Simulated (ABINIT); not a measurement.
# SnS2 (Berndtite-2T): G0W0 with and without spin-orbit coupling, part 2 of 2

Is the spin-orbit change of the gap of SnS2 (Berndtite-2T) the same in DFT and in GW?

ABINIT 10.8.3; PBE and many-body steps on it, plane waves. Known limits of the many-body steps: not at the basis limit; screening head approximate; no spin-orbit coupling in some runs; coarse k mesh.

So far. Step 4 (Scalar-relativistic): The gap on the mesh goes from 1.90 eV to 2.78 eV, a correction of +0.87 eV. Step 5 (Empty states on the mesh, 3×3×2 mesh, 242 bands): On this mesh the gap is 1.900 eV.

The database entry behind the starting cell differs from later determinations by our own check (c about 0.5 % short), so it need not match the best structure at ambient conditions.

## (7) With spin-orbit coupling

This step: G0W0 on PBE with spin-orbit coupling, plane waves, norm-conserving pseudopotentials.

Contents of run.abi:

```
acell 3*1.0 Angstrom
rprim 
  3.639000000016 -0.000000000004 0.000000000000
  -1.819500000005 3.151466444388 0.000000000000
  0.000000000000 0.000000000000 5.868000000000
ntypat 2
znucl 50 16
natom 3
typat 1 2 2
xred 
  0.000000000000 0.000000000000 0.000000000000
  0.333333333333 0.666666666667 0.250000000000
  0.666666666667 0.333333333333 0.750000000000
pp_dirpath "pseudos"
pseudos "Sn.upf, S.upf"
ecut 38
nspinor 2
ngkpt 3 3 2
nshiftk 1
shiftk 0 0 0
kptopt 1
chksymbreak 0
istwfk *1
occopt 1
irdwfk 1
optdriver 4
nband 220
gwcalctyp 0
ecutsigx 38
symsigma 0
nkptgw 3
kptgw 
  0.0000000000 0.0000000000 0.0000000000
  0.3333333333 0.0000000000 0.5000000000
  0.0000000000 0.0000000000 0.5000000000
bdgw 
  31 38
  31 38
  31 38
ecuteps 4.9
irdscr 1
ppmodel 1
indata_prefix "in"
outdata_prefix "out"
tmpdata_prefix "tmp"
```

On the command line:

```console
OMP_NUM_THREADS=1 mpirun -n 4 abinit run.abi > log
```

Numbers of over 12 decimals in the logs are rounded to 6 here.

Log:

```text
.Version 10.8.3 of ABINIT. v10.8.2 released Aug 2026.

 Symmetries : space group P-3 m 1 (#164); Bravais hP (primitive hexag.)
[... echo of the input left out ...]
== DATASET  1 ==================================================================
-   mpi_nproc: 4, omp_nthreads: 1 (-1 if OMP is not activated)

--- !DatasetInfo
iteration_state: {dtset: 1, }
dimensions: {natom: 3, nkpt: 6, mband: 220, nsppol: 1, nspinor: 2, nspden: 1, mpw: 5155, }
cutoff_energies: {ecut:  38.0, pawecutdg:  -1.0, }
electrons: {nelect:   3.40000000E+01, charge:   0.00000000E+00, occopt:   1.00000000E+00, tsmear:   1.00000000E-02, }

 SIGMA: Calculation of the GW corrections

 Based on a program developped by R.W. Godby, V. Olevano, G. Onida, and L. Reining.
 Incorporated in ABINIT by V. Olevano, G.-M. Rignanese, and M. Torrent.
.Using double precision arithmetic ; gwpc =  8

[... cell and pseudopotentials left out ...]
--------------------------------------------------------------------------------

 ==== K-mesh for the wavefunctions ====
 Number of points in the irreducible wedge :     6
[... list of points left out ...]
 Together with 12 symmetry operations and time-reversal symmetry
 yields    18 points in the full Brillouin Zone.

 ==== Q-mesh for screening function ====
 Number of points in the irreducible wedge :     6
[... list of points left out ...]
 Together with 12 symmetry operations and time-reversal symmetry
 yields    18 points in the full Brillouin Zone.

 vcoul_init : cutoff-mode = AUXILIARY_FUNCTION
 q-points for optical limit:   1
     1)      0.000010    0.000020    0.000030
 setmesh: FFT mesh size selected  =    36x   36x   64
          total number of points  =        82944

 Number of electrons calculated from density =   34.0000; Expected =   34.0000
[...]
number of plane-waves for wavefunctions          5155
 number of bands                                   220
 number of q-points in IBZ                           6
 number of frequencies                               2
 number of real frequencies                          1
 number of imag frequencies                          1

 matrix elements of self-energy operator (all in [eV])

 Perturbative Calculation

--- !SelfEnergy_ee
iteration_state: {dtset: 1, }
kpoint     : [   0.000,    0.000,    0.000, ]
spin       : 1
KS_gap     :    1.966
QP_gap     :    2.860
Delta_QP_KS:    0.894
data: !SigmaeeData |
     Band     E0 <VxcDFT>   SigX SigC(E0)      Z dSigC/dE  Sig(E)    E-E0       E
       31   4.503 -13.669 -16.304   2.224   0.774  -0.291 -13.987  -0.318   4.185
       32   4.503 -13.669 -16.304   2.224   0.774  -0.291 -13.987  -0.318   4.185
       33   4.873 -13.522 -16.111   2.154   0.775  -0.290 -13.860  -0.338   4.535
[...]
--- !SelfEnergy_ee
iteration_state: {dtset: 1, }
kpoint     : [   0.333,    0.000,    0.500, ]
spin       : 1
KS_gap     :    2.447
QP_gap     :    3.332
Delta_QP_KS:    0.885
data: !SigmaeeData |
     Band     E0 <VxcDFT>   SigX SigC(E0)      Z dSigC/dE  Sig(E)    E-E0       E
[...]
--- !SelfEnergy_ee
iteration_state: {dtset: 1, }
kpoint     : [   0.000,    0.000,    0.500, ]
spin       : 1
KS_gap     :    3.354
QP_gap     :    4.327
Delta_QP_KS:    0.973
data: !SigmaeeData |
     Band     E0 <VxcDFT>   SigX SigC(E0)      Z dSigC/dE  Sig(E)    E-E0       E
[...]
37   8.555 -11.228  -6.484  -4.156   0.810  -0.234 -10.751   0.477   9.032
       38   8.555 -11.228  -6.484  -4.156   0.810  -0.234 -10.751   0.477   9.032

== END DATASET(S) ==============================================================
================================================================================

 -outvars: echo values of variables after computation  --------
           etotal      0.0000000000E+00
            nband         220
             nkpt           6
          spgroup         164
 [... the other variables as echoed above ...]

 Calculation completed.
```

Run time: 2.3 min. Hardware: 4 MPI ranks of Arm Neoverse V2, shared host; peak memory 1.7 GiB; 9.1 min of CPU time.

This step gave:

| Quantity | Value |
| --- | --- |
| G0W0 gap on the points computed | 2.773 eV |
| starting gap on the mesh | 1.900 eV |
| k of the valence top | 0, 0, 0 |
| k of the conduction bottom | 0.3333, 0, 0.5 |
| Z at the valence top | 0.775 |
| Z at the conduction bottom | 0.799 |
| least direct G0W0 gap on the computed points | 2.860 eV |

Against G0W0 in ABINIT (3×3×2 mesh, 110 bands, screening to 133.3 eV, Godby-Needs plasmon pole), the gap moves by −0.003 eV.

## (8) The runs together

Times are wall times on 4 MPI ranks of Arm Neoverse V2, shared host, good to a factor of about two. A run's time includes the screening step that it read.

```tsv
run	mesh	bands	screening cutoff (eV)	DFT gap (eV)	gap on the mesh (eV)	direct (eV)	ε∞ used	time
scalar-relativistic	3×3×2	110	133.3	1.903	2.776	2.862	12.27	23 s
with spin-orbit coupling	3×3×2	220	133.3	1.900	2.773	2.860	12.29	4.2 min
```

## (9) What came out

```yaml
scalar_relativistic: 2.776 eV
with_spin_orbit_coupling: 2.773 eV
known_limits: not at the basis limit; screening head approximate; no spin-orbit coupling in some runs; coarse k mesh
```

**Reading.** With spin-orbit coupling: −0.003 eV against scalar-relativistic. Bands and cutoff are finite, so the gap is not at the basis limit. The miss can reach some tenths of an eV and take either sign; the mesh is an error of its own. In the G0W0 runs levels were corrected at 3 k points alone, so a gap called «on the mesh» is the least over those, and an edge elsewhere would be missed. The 3×3×2 mesh is coarse for this cell, which bears on the long-range parts of exchange and screening. The long-wavelength limit of the screening leaves out the non-local commutator, which shifts ε∞.

[Paths, hosts, dates, memory and timing lines, banners, echoed tables and standing remarks are left out of the program output.]

[Logs are printed without paths, hosts, clocks, repeated set-up lines and the standing remarks that a program may print on its own settings, such as how far it seeks lower states.]

[Runs of the session that timed out or met a known fault of the program may be left out.]

[Hosts, paths, dates, database ids (printed as entryN), source tags and the programs' standing remarks are cut or masked in the printed files.]

[G0W0 gaps are taken among the corrected bands and points alone; a level outside them can change the order at an edge.]

[Where the unnamed code stands beside ABINIT at settings called matched, ABINIT's density can come from a denser mesh and the files from another edition; pairs whose starting gaps differed by over 0.03 eV were left out, so agreement reads better than it is.]
